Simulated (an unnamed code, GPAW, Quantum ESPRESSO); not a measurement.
# Angle-resolved view of monolayer T-VS2, part 3 of 8

Wanted: the bands by layer, the work function or ionisation potential, and valence spectra of monolayer T-VS2.

unnamed code, Quantum ESPRESSO 7.5 and GPAW 26.7.0; DFT, PBEsol, plane-wave PAW, default files, scalar-relativistic (the session's first sound run).

So far, work function, upper face (eV): step 3 (relaxing the atoms) 5.62.

## Step 4: Layer-resolved bands, DOS and potential (continued)

Shapes are the site's partial DOS without matrix elements, which overweights lines from ligand s bands. Table of intensity by emission energy less the core level's binding energy, zero at the Fermi level; read off at these points; values in % of the unpolarised maximum:

```
emission energy less the core level's binding energy (eV)  S K-beta  S K-beta, E along x  S K-beta, E along y  S K-beta, E along z  S L2,3  V L-alpha
                                                   -16.00     0.570                0.554                0.554                0.601    4.16      0.513
                                                   -15.50     0.672                0.646                0.646                0.722    6.02      0.649
                                                   -15.00     0.827                0.783                0.783                0.913    9.56      0.865
                                                   -14.50      1.07                0.999                0.999                 1.21    16.5       1.24
                                                   -14.00      1.42                 1.32                 1.32                 1.60    28.4       1.99
                                                   -13.50      1.83                 1.74                 1.74                 2.01    47.5       3.56
                                                   -13.00      2.21                 2.13                 2.13                 2.38    76.7       6.47
                                                   -12.50      2.36                 2.26                 2.26                 2.55    99.4       9.26
                                                   -12.00      2.15                 2.05                 2.05                 2.35    82.4       8.46
                                                   -11.50      1.84                 1.77                 1.77                 1.96    44.2       5.17
                                                   -11.00      1.68                 1.66                 1.66                 1.72    20.9       2.87
                                                   -10.50      1.71                 1.73                 1.73                 1.68    11.3       1.86
                                                   -10.00      1.88                 1.92                 1.92                 1.79    7.03       1.46
                                                    -9.50      2.16                 2.24                 2.24                 2.01    4.83       1.33
                                                    -9.00      2.58                 2.70                 2.70                 2.35    3.54       1.34
                                                    -8.50      3.21                 3.38                 3.38                 2.85    2.72       1.48
                                                    -8.00      4.15                 4.44                 4.44                 3.57    2.18       1.77
                                                    -7.50      5.70                 6.20                 6.20                 4.69    1.81       2.29
                                                    -7.00      8.57                 9.56                 9.56                 6.57    1.58       3.37
                                                    -6.50      14.6                 16.8                 16.8                 10.2    1.54       6.02
                                                    -6.00      26.6                 30.9                 30.9                 17.8    1.92       12.3
                                                    -5.50      46.0                 52.2                 52.2                 33.7    3.08       23.3
                                                    -5.00      69.4                 75.2                 75.2                 57.6    4.91       37.7
                                                    -4.50      81.9                 84.0                 84.0                 77.6    5.94       47.7
                                                    -4.00      84.2                 80.9                 80.9                 90.6    5.10       58.3
                                                    -3.50      93.6                 89.5                 89.5                  102    5.06       85.6
                                                    -3.08      99.9                 97.8                 97.8                  104    5.71       99.8
                                                    -3.00      99.9                 97.8                 97.8                  104    5.77       98.4
                                                    -2.50      94.7                 88.8                 88.8                  107    5.41       69.7
                                                    -2.17      91.0                 82.0                 82.0                  109    4.79       53.2
                                                    -2.00      88.8                 79.1                 79.1                  108    4.38       48.6
                                                    -1.50      76.0                 65.7                 65.7                 96.5    2.72       41.5
                                                    -1.00      51.2                 43.2                 43.2                 67.0    1.56       46.6
                                                    -0.50      29.5                 24.9                 24.9                 38.2    1.53       69.4
                                                     0.00      17.2                 14.2                 14.2                 22.0    1.13       57.1
                                                     0.50      9.22                 7.75                 7.75                 11.4   0.471       17.9
                                                     1.00      5.45                 4.79                 4.79                 6.54   0.306       4.76
```

Sums over each group's atoms; left-over states aren't shared out by site. Site centres, by row:

```
  group  element  shell  occupied states  centre of occupied part (eV)  centre up to the window's top (eV)
layer 1        S     3s             1.81                        -11.86                              -11.24
layer 1        S     3p            4.385                        -3.309                              -2.053
layer 2        V     4s             0.51                        -10.08                              -7.939
layer 2        V     3d            3.823                        -3.173                              -0.269
layer 3        S     3s             1.81                        -11.86                              -11.24
layer 3        S     3p            4.385                        -3.309                              -2.053
```

Window up to 6.1 eV. Shell moments, by row:

```
element  shell  occupied states an atom  centre of occupied part (eV)  rms width of occupied part (eV)  centre up to the window's top (eV)  rms width up to the window's top (eV)
      S     3s                     1.81                        -11.86                             2.56                              -11.24                                  3.908
      S     3p                    4.385                        -3.309                            1.684                              -2.053                                  2.767
      V     4s                     0.51                        -10.08                            4.423                              -7.939                                  6.485
      V    4p*                   0.2627                        -3.785                            2.969                                3.45                                  3.957
      V     3d                    3.823                        -3.173                            2.736                              -0.269                                  3.009
```

The spectra weight each projected shell by its atomic cross section (Dirac–Hartree–Slater) and angular factor, for linear light with the analyser at 54.7° from the polarisation. Broadening, on top of any smearing of the DOS itself: a Gaussian of 0.3 eV and a Lorentzian of 0.05 eV plus 0.08 times the binding energy (full widths), Fermi edge at 300 K. Each atom is damped by exp[−depth/(λ cos θ)], θ = 75° from the normal, λ from the universal curve. Curves are cut 10 eV under the photon energy, above any shell that the free atom's threshold puts out of reach, or at the lower edge of the window: 11.2 eV at 21.2 eV, 16.1 eV at 40.8 eV, 16.1 eV at 150 eV, 16.1 eV at 1486.7 eV and 16.1 eV at 8047.8 eV. A star in tables and legends marks shells that hold the states left over by the projection (1.1 % of the filled ones), a stand-in for orbitals that the files don't project on. Dipole terms alone, which is rough above 3 keV; no background, satellites or final-state effects.

Share of each shell in the spectrum's area (%), by photon energy:

```
shell  21.2 eV  40.8 eV  150 eV  1486.7 eV  8047.8 eV
 S 3s      0.0     12.7    16.3       55.0       83.4
 S 3p     59.8     20.1    42.3       34.9       11.5
 V 4s      0.1      0.3     0.3        1.9        4.3
 V 3d     40.0     66.9    41.0        8.0        0.7
```

Regions along c: top from 10.0 to 14.3 Å, middle from 8.3 to 9.5 Å.

States with weight above 0.08 nearest the zero at K of the zone, within the window kept, -6.0 to 2.9 eV (levels that the program groups as degenerate share a row):

```
E (eV)  weight, total  weight, top  weight, middle  spin
 -2.74           1.00         0.26            0.34  down
 -2.74           1.00         0.26            0.34  down
  0.30           1.00         0.03            0.76    up
  0.71           1.00         0.09            0.74    up
  0.71           1.00         0.09            0.74    up
  0.87           1.00         0.03            0.76  down
  1.22           2.00         0.16            1.49  down
  2.58           1.00         0.14            0.60    up
  2.58           1.00         0.14            0.60    up
  2.82           1.00         0.14            0.61  down
```

States with weight above 0.08 nearest the zero at Γ of the zone, within the window kept, -6.0 to 2.9 eV (levels that the program groups as degenerate share a row):

```
E (eV)  weight, total  weight, top  weight, middle  spin
 -0.51           1.00         0.04            0.76    up
 -0.51           1.00         0.04            0.76    up
  0.05           1.00         0.04            0.76  down
  0.05           1.00         0.04            0.76  down
  0.13           1.00         0.14            0.48    up
  0.18           1.00         0.37            0.05  down
  0.18           1.00         0.37            0.05  down
  0.21           1.00         0.37            0.05    up
  0.21           1.00         0.37            0.05    up
  0.64           1.00         0.14            0.49  down
```

States with weight above 0.08 nearest the zero at M of the zone, within the window kept, -6.0 to 2.9 eV (levels that the program groups as degenerate share a row):

```
E (eV)  weight, total  weight, top  weight, middle  spin
 -2.28           1.00         0.31            0.21    up
 -2.25           1.00         0.31            0.21  down
 -1.48           1.00         0.34            0.11  down
 -1.47           1.00         0.33            0.11    up
 -0.82           1.00         0.14            0.53    up
 -0.38           1.00         0.14            0.53  down
  0.46           1.00         0.01            0.93    up
  0.98           1.00         0.03            0.82    up
  1.03           1.00         0.01            0.93  down
  1.55           1.00         0.03            0.83  down
```

The largest force component on a free atom is 0.047 eV/Å, a little over the usual target of 0.03 eV/Å. At the Fermi level the DOS is 2.00 states/eV a cell, and on the broadened curves V 3d holds 75 % of the total there.

Measured cost: 8.2 s on 4 threads of AMD EPYC 9R14 (Zen 4), shared host (unnamed code, SCF, states at listed k-points, fields at the nuclei and DOS, PBEsol, spin-polarised, VS2, 3 atoms, k-mesh 12×12×1, cutoff 420 eV).

(Part 3 of 8 ends here.)

[Logs are printed without paths, hosts, clocks, repeated set-up lines and the standing remarks that a program may print on its own settings, such as how far it seeks lower states.]

[Hosts, paths, dates, database ids (printed as entryN), source tags and the programs' standing remarks are cut or masked in the printed files.]

[Maps of the electrostatic potential energy from the unnamed code leave out the sawtooth potential of an applied field or a dipole correction, so their vacuum need not be flat; work functions include it.]
